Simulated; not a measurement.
# Angle-resolved view of the (100) face of bcc W (8-atom slab)

How far below the vacuum do the levels of the (100) face of bcc W (8-atom slab) lie, and where along the normal do they sit? Spin–orbit coupling is left out of the bands unless a step names it.

What experiments report for this system:
- Band energy, second peak, energy below Fermi level (Ref. 1): 0.78 eV (field emission energy spectroscopy; clean tungsten facet, earlier experiment; literature value; field emission peak position, energy given as positive below Fermi level). Quoted in “Surface States and Resonances in Field Emission from Low Index Facets of Clean Tungsten”, 2001, arxiv:cond-mat/0105500.

Calculated with an electronic-structure code; DFT, PBEsol, plane-wave PAW, scalar-relativistic; PAW set soft_1.

## (1) The structure

The cell holds 8 atoms: 8 W. Cell: a = 3.165 Å, b = 3.165 Å, c = 27.076 Å, α = 90.0°, β = 90.0°, γ = 90.0°. It derives from W. How the cell was made: stoichiometric; both faces alike. Regions: L1, 1 atom (1 W); L2, 1 atom (1 W); L3, 1 atom (1 W); mid, 2 atoms (2 W); rest, 3 atoms (3 W). Vacuum lies along c.

## (2) Relaxation

Levels and vacuum steps follow bond lengths, so the atoms are relaxed first. 2 atoms are held to stand for the bulk.

The input, input.yaml:

```yaml
crystal:
  lattice:
    - [3.16469, 0.0, 0.0]
    - [0.0, 3.16469, 0.0]
    - [0.0, 0.0, 27.076415]
  atoms:
    - { symbol: W, position: [1.0, 1.0, 0.70453991] }
    - { symbol: W, position: [0.5, 0.5, 0.646099936] }
    - { symbol: W, position: [1.0, 1.0, 0.587659962] }
    - { symbol: W, position: [0.5, 0.5, 0.529219987] }
    - { symbol: W, position: [1.0, 1.0, 0.470780013] }
    - { symbol: W, position: [0.5, 0.5, 0.412340038] }
    - { symbol: W, position: [1.0, 1.0, 0.353900064] }
    - { symbol: W, position: [0.5, 0.5, 0.29546009] }
kpoints:
  mp_grid: { grid: [10, 10, 1] }
scf:
  occupations: { method: fermi_dirac, width: 0.05 }
  n_extra_bands: 8
hamiltonian:
  xc: pbesol
  pseudopotentials: { kind: paw, paw: { folder: soft_1 }, xc_functional: pbe }
output:
  forces: true
  write_potential: true
  volumetric_format: []
relax:
  f_tol: 0.03
  max_steps: 45
  constraints: [{ sites: [3, 4] }]
```

On the command line:

```
$ dft run input.yaml --threads 4 --pin off --max-ram 14336MiB --backend cpu --events-out ev --progress --plain --runs-dir out
```

Numbers of over 12 decimals in the logs are rounded to 6 here.

What it wrote:

```text
scf.n_extra_bands = 8 over 56 filled bands (N_el = 112.0): the run solves 64 bands
Engine: dft, x86_64-unknown-linux-gnu
Pseudopotentials: kind: paw
Pseudopotential: W, paw, valence charge 14, recommended cutoff 420 eV (normal), soft_1/W.paw
Functional definition: PBEsol
  exchange = pbesol_x
  correlation = pbesol_c
Crystal: 8 atoms, lattice volume = 271.177 Å³
Basis set: ecut = 420 eV, 5355 PW (Γ), exchange–correlation on 48×48×384 points (8 copies of the dense FFT grid, shifted against one another)
Bands: 64, of which v1, the nominal top of the filled ones, is band 56 counted from 1 (55 counted from 0)
Symmetry: 16 space group operations
Space group: P4/nmm (ITA 129), of the structure as read, at distance tolerance 6.5e-5 Å
k-points: 21 of 100
Non-local potential: W, projectors of the file, l = 0: 3, l = 1: 2, l = 2: 2, l = 3: 1
PAW form: soft (Blöchl's): semilocal exchange-correlation on the pseudo side does not see the compensation charge
PAW frozen core: W, regenerated for the run's functional, and the local potential with it (the file was generated under x = pbe(κ = 0.804, μ = 0.219515), c = pbe(β = 0.066725))
PAW one-centre angular grid: W, 590 points (default); XC on 64 Gauss nodes
Initial density: superposition of atomic densities (neutral atoms: chi_scale 0, normalization atom)
Initial wavefunctions: pseudopotential atomic-orbital guess
Functional: x = pbesol(κ = 0.804, μ = 0.123457), c = pbesol(β = 0.046)
SCF iter   1: F=—  HF=-82059.926951 eV  |F-HF|=—  |Δ(HF+E_count)|=         —  Δρ=5.47e-2  dr2=8.37e1  ethr=3.10e-3  ⟨swp⟩=10.0  Hψ=6750  notcnv=0
preconditioner: auto → LDOS  [metal: Δε(μ)=0.031 eV  Ē_g=4.824 eV  σ=0.050 eV  W_gap=0.15  n_scr=64 (ndim 8)  ℏωp=15.6 eV  f_vac=0.455  D(μ)=4.42/eV (n_scr^D=14)  β→1.0]
SCF iter   2: F=—  HF=-82061.805764 eV  |F-HF|=—  |Δ(HF+E_count)|=    1.88e0  Δρ=6.00e-2  dr2=1.57e2  ethr=3.10e-3  ⟨swp⟩=7.8  Hψ=4772  notcnv=0  defer=17
SCF iter   3: F=—  HF=-82054.858195 eV  |F-HF|=—  |Δ(HF+E_count)|=    6.95e0  Δρ=9.81e-3  dr2=1.41e0  ethr=3.10e-3  ⟨swp⟩=4.9  Hψ=3347  notcnv=0  defer=6
SCF iter   4: F=—  HF=-82054.809929 eV  |F-HF|=—  |Δ(HF+E_count)|=   4.83e-2  Δρ=2.26e-3  dr2=5.04e-2  ethr=1.26e-3  ⟨swp⟩=2.1  Hψ=1935  notcnv=0  defer=4
SCF iter   5: F=—  HF=-82054.808921 eV  |F-HF|=—  |Δ(HF+E_count)|=   1.01e-3  Δρ=9.99e-4  dr2=1.03e-2  ethr=4.50e-5  ⟨swp⟩=2.6  Hψ=2199  notcnv=0  defer=8
SCF iter   6: F=—  HF=-82054.809139 eV  |F-HF|=—  |Δ(HF+E_count)|=   2.19e-4  Δρ=3.99e-4  dr2=6.58e-4  ethr=9.16e-6  ⟨swp⟩=2.2  Hψ=1798  notcnv=0  defer=7
SCF iter   7: F=—  HF=-82054.809333 eV  |F-HF|=—  |Δ(HF+E_count)|=   1.93e-4  Δρ=1.48e-4  dr2=2.65e-4  ethr=5.87e-7  ⟨swp⟩=3.0  Hψ=2222  notcnv=0  defer=7
SCF iter   8: F=—  HF=-82054.809336 eV  |F-HF|=—  |Δ(HF+E_count)|=   3.36e-6  Δρ=5.26e-5  dr2=3.26e-5  ethr=2.37e-7  ⟨swp⟩=2.0  Hψ=1677  notcnv=0  defer=7
SCF iter   9: F=-82054.809341 eV  HF=-82054.809340 eV  |F-HF|=3.68e-7  |Δ(HF+E_count)|=   4.38e-6  Δρ=1.23e-5  dr2=7.35e-7  ethr=2.01e-8  ⟨swp⟩=14.2  Hψ=12411  notcnv=0
SCF 1 converged in 9 iterations: F = -82054.809341 eV  dr2 = 7.35e-7
  Residual-converged pass: ⟨swp⟩=1.0  Hψ=1429  notcnv=0  max |occ|·‖R‖ = 7.0e-9 eV (tolerance 1.0e-8 eV)  dr2=7.35e-7  dr2_onsite=3.65e-9  max |Δocc| = 2.2e-10
  greatest PAW one-centre occupation: 0.999 electrons in one spin orbital (limit 2), on the W atom at site 6 (counted from 0), in its partial waves of l = 0
relax step   1: F+E_penalty+E_count = -82054.80934084 eV  Δ(F+E_penalty+E_count) = +0.000e0 eV  max|allowed force component| = 1.947e0 eV/Å  Δτ_max = 0.0000 Å  (9 SCF iters, dr2 threshold 2.25e-5 eV, accepted)
Initial density: handed on by an earlier stage of this run
Initial wavefunctions: those handed on with the density
iter 1 solved again at ethr=1.37e-3 eV; its pass at ethr=3.10e-3 eV (dr2=1.53e0 eV) is discarded
SCF iter   1: F=—  HF=-82055.186703 eV  |F-HF|=—  |Δ(HF+E_count)|=         —  Δρ=1.47e-2  dr2=1.63e0  ethr=1.37e-3  ⟨swp⟩=1.6  Hψ=5289  notcnv=0  defer=2
preconditioner: auto → LDOS  [metal: Δε(μ)=0.007 eV  Ē_g=4.446 eV  σ=0.050 eV  W_gap=0.03  n_scr=64 (ndim 8)  ℏωp=15.6 eV  f_vac=0.475  D(μ)=5.69/eV (n_scr^D=16)  β→1.0]
SCF iter   2: F=—  HF=-82055.143234 eV  |F-HF|=—  |Δ(HF+E_count)|=   4.35e-2  Δρ=9.77e-3  dr2=1.03e0  ethr=1.37e-3  ⟨swp⟩=3.9  Hψ=2583  notcnv=0  defer=12
SCF iter   3: F=—  HF=-82055.022269 eV  |F-HF|=—  |Δ(HF+E_count)|=   1.21e-1  Δρ=2.23e-3  dr2=4.55e-2  ethr=9.22e-4  ⟨swp⟩=2.8  Hψ=2216  notcnv=0  defer=20
SCF iter   4: F=—  HF=-82055.016483 eV  |F-HF|=—  |Δ(HF+E_count)|=   5.79e-3  Δρ=5.72e-4  dr2=2.48e-3  ethr=4.06e-5  ⟨swp⟩=3.0  Hψ=2268  notcnv=0  defer=20
SCF iter   5: F=—  HF=-82055.016359 eV  |F-HF|=—  |Δ(HF+E_count)|=   1.24e-4  Δρ=1.71e-4  dr2=9.56e-5  ethr=2.21e-6  ⟨swp⟩=2.8  Hψ=2171  notcnv=0  defer=20
SCF iter   6: F=-82055.016407 eV  HF=-82055.016398 eV  |F-HF|=9.21e-6  |Δ(HF+E_count)|=   3.81e-5  Δρ=5.46e-5  dr2=7.26e-6  ethr=8.53e-8  ⟨swp⟩=14.9  Hψ=14657  notcnv=0
SCF 2 converged in 6 iterations: F = -82055.016407 eV  dr2 = 7.26e-6
relax step   2: F+E_penalty+E_count = -82055.01640672 eV  Δ(F+E_penalty+E_count) = -2.071e-1 eV  max|allowed force component| = 1.779e0 eV/Å  Δτ_max = 0.1990 Å  (6 SCF iters, dr2 threshold 1.00e-4 eV, accepted)
SCF iter   1: F=—  HF=-82055.472566 eV  |F-HF|=—  |Δ(HF+E_count)|=         —  Δρ=1.83e-2  dr2=9.26e0  ethr=3.10e-3  ⟨swp⟩=6.5  Hψ=3630  notcnv=0  defer=5
preconditioner: auto → LDOS  [metal: Δε(μ)=0.012 eV  Ē_g=4.522 eV  σ=0.050 eV  W_gap=0.06  n_scr=64 (ndim 8)  ℏωp=15.6 eV  f_vac=0.482  D(μ)=8.67/eV (n_scr^D=64)  β→1.0]
SCF iter   2: F=—  HF=-82055.210018 eV  |F-HF|=—  |Δ(HF+E_count)|=   2.63e-1  Δρ=4.66e-3  dr2=4.53e-1  ethr=3.10e-3  ⟨swp⟩=1.7  Hψ=1636  notcnv=0  defer=3
SCF iter   3: F=—  HF=-82055.202801 eV  |F-HF|=—  |Δ(HF+E_count)|=   7.22e-3  Δρ=3.27e-3  dr2=1.34e-1  ethr=4.05e-4  ⟨swp⟩=3.1  Hψ=2384  notcnv=0  defer=9
SCF iter   4: F=—  HF=-82055.184247 eV  |F-HF|=—  |Δ(HF+E_count)|=   1.86e-2  Δρ=6.78e-4  dr2=5.57e-3  ethr=1.20e-4  ⟨swp⟩=2.9  Hψ=2579  notcnv=0  defer=9
SCF iter   5: F=—  HF=-82055.184159 eV  |F-HF|=—  |Δ(HF+E_count)|=   8.81e-5  Δρ=2.23e-4  dr2=3.34e-4  ethr=4.97e-6  ⟨swp⟩=2.7  Hψ=2068  notcnv=0  defer=9
SCF iter   6: F=-82055.184136 eV  HF=-82055.184139 eV  |F-HF|=3.93e-6  |Δ(HF+E_count)|=   1.98e-5  Δρ=6.06e-5  dr2=2.51e-5  ethr=8.93e-8  ⟨swp⟩=12.3  Hψ=13791  notcnv=0
SCF 3 converged in 6 iterations: F = -82055.184136 eV  dr2 = 2.51e-5
relax step   3: F+E_penalty+E_count = -82055.18413556 eV  Δ(F+E_penalty+E_count) = -1.677e-1 eV  max|allowed force component| = 4.482e-1 eV/Å  Δτ_max = 0.1775 Å  (6 SCF iters, dr2 threshold 1.00e-4 eV, accepted)
[...]
relax step   4: F+E_penalty+E_count = -82055.23457217 eV  Δ(F+E_penalty+E_count) = -5.044e-2 eV  max|allowed force component| = 8.018e-2 eV/Å  Δτ_max = 0.0916 Å  (7 SCF iters, dr2 threshold 1.28e-5 eV, accepted)
SCF iter   1: F=—  HF=-82055.235657 eV  |F-HF|=—  |Δ(HF+E_count)|=         —  Δρ=9.39e-4  dr2=1.53e-2  ethr=2.08e-4  ⟨swp⟩=2.3  Hψ=1979  notcnv=0  defer=9
preconditioner: auto → LDOS  [metal: Δε(μ)=0.059 eV  Ē_g=4.395 eV  σ=0.050 eV  W_gap=0.27  n_scr=64 (ndim 8)  ℏωp=15.6 eV  f_vac=0.474  D(μ)=7.24/eV (n_scr^D=54)  β→1.0]
SCF iter   2: F=—  HF=-82055.235277 eV  |F-HF|=—  |Δ(HF+E_count)|=   3.81e-4  Δρ=4.97e-4  dr2=2.82e-3  ethr=1.37e-5  ⟨swp⟩=2.0  Hψ=1826  notcnv=0  defer=9
SCF iter   3: F=—  HF=-82055.235092 eV  |F-HF|=—  |Δ(HF+E_count)|=   1.85e-4  Δρ=2.71e-4  dr2=9.19e-4  ethr=2.52e-6  ⟨swp⟩=2.5  Hψ=1887  notcnv=0  defer=9
SCF iter   4: F=—  HF=-82055.235016 eV  |F-HF|=—  |Δ(HF+E_count)|=   7.54e-5  Δρ=4.63e-5  dr2=2.74e-5  ethr=8.20e-7  ⟨swp⟩=2.0  Hψ=1827  notcnv=0  defer=9
SCF iter   5: F=—  HF=-82055.235298 eV  |F-HF|=—  |Δ(HF+E_count)|=   2.81e-4  Δρ=2.84e-5  dr2=8.46e-6  ethr=2.45e-8  ⟨swp⟩=2.7  Hψ=1976  notcnv=0  defer=9
SCF iter   6: F=—  HF=-82055.235297 eV  |F-HF|=—  |Δ(HF+E_count)|=   3.06e-7  Δρ=6.30e-6  dr2=3.23e-7  ethr=7.56e-9  ⟨swp⟩=2.0  Hψ=1842  notcnv=0  defer=9
SCF iter   7: F=-82055.235298 eV  HF=-82055.235297 eV  |F-HF|=4.30e-8  |Δ(HF+E_count)|=   1.07e-7  Δρ=1.99e-6  dr2=2.09e-8  ethr=8.93e-11  ⟨swp⟩=11.9  Hψ=10799  notcnv=0
SCF 5 converged in 7 iterations: F = -82055.235298 eV  dr2 = 2.09e-8
relax step   5: F+E_penalty+E_count = -82055.23529753 eV  Δ(F+E_penalty+E_count) = -7.254e-4 eV  max|allowed force component| = 7.656e-3 eV/Å  Δτ_max = 0.0110 Å  (7 SCF iters, accepted)
NSCF: frozen V_eff on 21 k-points
the band table was solved once a step of the walk had ended and its energy, with any forces and stress, was formed, with the checks that follow a solve (6307 applications of the Hamiltonian). They found nothing against the state; the energy, forces and stress were not computed again (output.eigenvalues in the input reference)
WARN: The output density's exchange-correlation potential varies sharply where the density is thin. Do not read a vacuum level from v_tot or v_xc, or from such a field of the output density. On a cell that repeats whose density bears no net charge and no dipole along the vacuum's axis use v_es (v_loc + v_h of the components); under efield.dipole_correction with no amplitude use v_es + v_field, which holds any externa [...]
SCF converged after 7 iterations
Free energy (F): -82055.235298 eV
Harris-Foulkes:  -82055.235297 eV  (|F-HF|=4.30e-8)
Internal energy: -82055.176041 eV  (E = F + TS)
E sigma→0 (E₀):  -82055.205669 eV
Entropy (-TS):   -0.059256 eV (-7.407 meV/atom)
Fermi energy:    8.151498 eV
--- Per-component energies (eV) ---
  E_band       = -2237.187071
  E_kinetic    = 3375.233520
  E_local      = -155583.492823  (includes V_loc(G=0)·N_el)
  E_nonlocal   = -179.259235
  E_hartree    = 76656.156963
  E_xc         = -2123.784529
  E_vxc        = -1844.284247  (∫ρ·V_xc dr)
  E_paw        = -67611.075124  (= ΣΔE_a)
  E_vpaw       = -1317.731246  (= ΣTr[D̂ρ^β])
  E_aug_tail   = 0.001203  (compensation charges beyond the density's cutoff)
  E_ewald      = 63409.269122
  E_core_change = 1.774862  (= ΣΔE_core)
  E_smearing   = -0.059256  (= −TS)
  E_closure    = 0.000000  (closes the sum)
  Σ components = -82055.235298   (vs F -82055.235298, Δ=0.00e0)
--- Forces (eV/Å), atoms counted from 1 ---
  atom   1  W     -0.00000000     0.00000000     0.00690523
  atom   2  W      0.00000000     0.00000000    -0.00765619
  atom   3  W      0.00000000     0.00000000     0.00042959
  atom   4  W      0.00000000     0.00000000     0.00801299
  atom   5  W      0.00000000     0.00000000    -0.00801299
  atom   6  W      0.00000000     0.00000000    -0.00042959
  atom   7  W      0.00000000     0.00000000     0.00765619
  atom   8  W     -0.00000000     0.00000000    -0.00690523
  max |Σ_I F_I| component: 5.05e-29 eV/Å
--- Band table (eV; the first three rows and the last of 21) ---
  k-point 0: bands = [... 52 lower, 7.4197, 7.8607, 7.8607, 7.9409, 7.9539, 7.9997, 8.1989, 8.4648, ... 4 higher]
  k-point 1: bands = [... 52 lower, 7.6116, 7.6792, 7.7047, 7.9551, 8.2755, 8.2828, 8.4199, 8.6190, ... 4 higher]
  k-point 2: bands = [... 52 lower, 7.4456, 7.5156, 7.5477, 8.3060, 8.3700, 8.6927, 8.8837, 9.0271, ... 4 higher]
  k-point 20: bands = [... 52 lower, 8.0917, 8.0917, 10.0266, 10.0266, 10.1906, 10.1906, 10.3588, 10.3588, ... 4 higher]
--- Relaxed structure (5 steps of the walk, 5 accepted, 0 SCFs on fresh bases) ---
  F+E_penalty+E_count = -82055.23529753 eV   max|allowed force component| = 7.656e-3 eV/Å
  atoms:
    - { symbol: W, position: [1.0, 1.0, 0.697151] }
    - { symbol: W, position: [0.5, 0.5, 0.646043] }
    - { symbol: W, position: [1.0, 1.0, 0.586423] }
    - { symbol: W, position: [0.5, 0.5, 0.529219987] }
    - { symbol: W, position: [1.0, 1.0, 0.470780013] }
    - { symbol: W, position: [0.5, 0.5, 0.413577] }
    - { symbol: W, position: [1.0, 1.0, 0.353957] }
    - { symbol: W, position: [0.5, 0.5, 0.302849] }
```

It took 67 s on 4 threads of Intel Xeon at 2.50GHz (Skylake/Cascade Lake), shared host; peak memory 0.87 GiB.

The steps of the relaxation:

```csv
step,energy less that of the first step (eV),largest force component (eV/Å)
1,0.0000,1.9472
2,-0.2071,1.7790
3,-0.3748,0.4482
4,-0.4252,0.0802
5,-0.4260,0.0077
```

The run keeps the 16 symmetry operations that it works with, so distortions that break them were not tested.

The atoms that moved most (Å):

```csv
atom,dx,dy,dz,length
W8,0.000,0.000,0.200,0.200
W1,0.000,0.000,-0.200,0.200
W6,0.000,0.000,0.033,0.033
W3,0.000,0.000,-0.033,0.033
```

Numbers from this step:

| Quantity | Value |
| --- | --- |
| free energy | -82055.2353 eV |
| energy at zero smearing | -82055.2057 eV |
| smearing term TS | 0.05926 eV |
| Fermi energy | 8.151 eV |
| symmetry operations | 16 |
| work function, upper face | 4.201 eV |
| work function, lower face | 4.201 eV |

The relaxation ends 53 meV an atom lower, with a largest force component of 0.0077 eV/Å on the free atoms.

## (3) Layer-resolved bands, DOS and potential

This is the main run. States are solved along the surface zone's path and weighed by where they lie along the normal, since photoemission sees the top layers.

The input, input.yaml:

```yaml
crystal:
  lattice:
    - [3.16469, 0.0, 0.0]
    - [0.0, 3.16469, 0.0]
    - [0.0, 0.0, 27.076415]
  atoms:
    - { symbol: W, position: [1.0, 1.0, 0.6971505597] }
    - { symbol: W, position: [0.5, 0.5, 0.6460425915] }
    - { symbol: W, position: [1.0, 1.0, 0.5864234367] }
    - { symbol: W, position: [0.5, 0.5, 0.529219987] }
    - { symbol: W, position: [1.0, 1.0, 0.470780013] }
    - { symbol: W, position: [0.5, 0.5, 0.4135765633] }
    - { symbol: W, position: [1.0, 1.0, 0.3539574085] }
    - { symbol: W, position: [0.5, 0.5, 0.3028494403] }
kpoints:
  mp_grid: { grid: [12, 12, 1] }
scf:
  occupations: { method: fermi_dirac, width: 0.05 }
  n_extra_bands: 9
hamiltonian:
  xc: pbesol
  pseudopotentials: { kind: paw, paw: { folder: soft_1 }, xc_functional: pbe }
output:
  forces: true
  write_potential: true
  volumetric_format: []
  dos:
    projected: true
    de: 0.05
    e_range: [-30, 12]
    method: { smearing: { sigma: 0.15, scheme: gaussian } }
  eigenstates:
    kpoints:
      - [0.5, 0.5, 0.0]
      - [0.475, 0.475, 0.0]
      - [0.45, 0.45, 0.0]
      - [0.425, 0.425, 0.0]
      - [0.4, 0.4, 0.0]
      - [0.375, 0.375, 0.0]
      # [... 40 more points ...]
      - [0.5, 0.42857143, 0.0]
      - [0.5, 0.46428571, 0.0]
    e_range: [-8.0, 4.0]
    unfold:
      supercell_matrix: [[1, 0, 0], [0, 1, 0], [0, 0, 1]]
      layers:
        axis: 3
        edges: [0.155119, 0.383767, 0.419082, 0.580918, 0.616233, 0.84488]
```

What it wrote:

```text
[...]
Crystal: 8 atoms, lattice volume = 271.177 Å³
Basis set: ecut = 420 eV, 5355 PW (Γ), exchange–correlation on 48×48×384 points (8 copies of the dense FFT grid, shifted against one another)
Bands: 65, of which v1, the nominal top of the filled ones, is band 56 counted from 1 (55 counted from 0)
Symmetry: 16 space group operations
[...]
k-points: 28 of 144
[...]
SCF iter   1: F=—  HF=-82059.996570 eV  |F-HF|=—  |Δ(HF+E_count)|=         —  Δρ=5.13e-2  dr2=5.11e1  ethr=3.10e-3  ⟨swp⟩=9.5  Hψ=9005  notcnv=0
[...]
SCF iter  10: F=-82055.239751 eV  HF=-82055.239751 eV  |F-HF|=8.00e-10  |Δ(HF+E_count)|=   2.04e-7  Δρ=2.70e-6  dr2=3.73e-8  ethr=8.93e-11  ⟨swp⟩=20.2  Hψ=16370  notcnv=0
SCF 1 converged in 10 iterations: F = -82055.239751 eV  dr2 = 3.73e-8
[...]
NSCF: frozen V_eff on 48 k-points
[...]
SCF converged after 10 iterations
Free energy (F): -82055.239751 eV
[...]
Internal energy: -82055.190934 eV  (E = F + TS)
E sigma→0 (E₀):  -82055.215343 eV
Entropy (-TS):   -0.048817 eV (-6.102 meV/atom)
Fermi energy:    8.162274 eV
[...]
--- Forces (eV/Å), atoms counted from 1 ---
  atom   1  W     -0.00000000     0.00000000     0.06431138
  atom   2  W      0.00000000     0.00000000    -0.05615031
  atom   3  W     -0.00000000     0.00000000    -0.01086532
  atom   4  W      0.00000000     0.00000000     0.03206895
  atom   5  W      0.00000000     0.00000000    -0.03206895
  atom   6  W     -0.00000000     0.00000000     0.01086532
  atom   7  W      0.00000000     0.00000000     0.05615031
  atom   8  W     -0.00000000     0.00000000    -0.06431138
  max |Σ_I F_I| component: 1.39e-17 eV/Å
--- Band table (eV; the first three rows and the last of 28) ---
  k-point 0: bands = [... 52 lower, 7.4080, 7.8486, 7.8486, 7.9322, 7.9451, 7.9879, 8.1854, 8.4519, ... 5 higher]
  k-point 1: bands = [... 52 lower, 7.6625, 7.7067, 7.7244, 7.8245, 8.1919, 8.2724, 8.3551, 8.5076, ... 5 higher]
  k-point 2: bands = [... 52 lower, 7.5310, 7.5491, 7.5937, 8.2702, 8.4255, 8.4706, 8.6614, 8.9190, ... 5 higher]
  k-point 27: bands = [... 52 lower, 8.0817, 8.0817, 10.0132, 10.0132, 10.1749, 10.1749, 10.3435, 10.3435, ... 5 higher]
```

Wall time 43 s (4 threads); peak memory 1 GiB; 2.4 min of CPU time.

This step gave:

- free energy: -82055.2398 eV
- energy at zero smearing: -82055.2153 eV
- smearing term TS: 0.04882 eV
- Fermi energy: 8.162 eV
- zero of energy: Fermi level
- share of occupied states in no projected shell: 0.0216 of the occupied states in the window
- DOS at the Fermi level: 6.186 states/eV/cell
- work function, upper face: 4.204 eV
- work function, lower face: 4.204 eV

[end of part 1 of 3]

[Logs are printed without paths, hosts, clocks, repeated set-up lines and the standing remarks that a program may print on its own settings, such as how far it seeks lower states.]

[Hosts, paths, dates, database ids (printed as entryN), source tags and the programs' standing remarks are cut or masked in the printed files.]

[Maps of the electrostatic potential energy from the program leave out the sawtooth potential of an applied field or a dipole correction, so their vacuum need not be flat; work functions include it.]
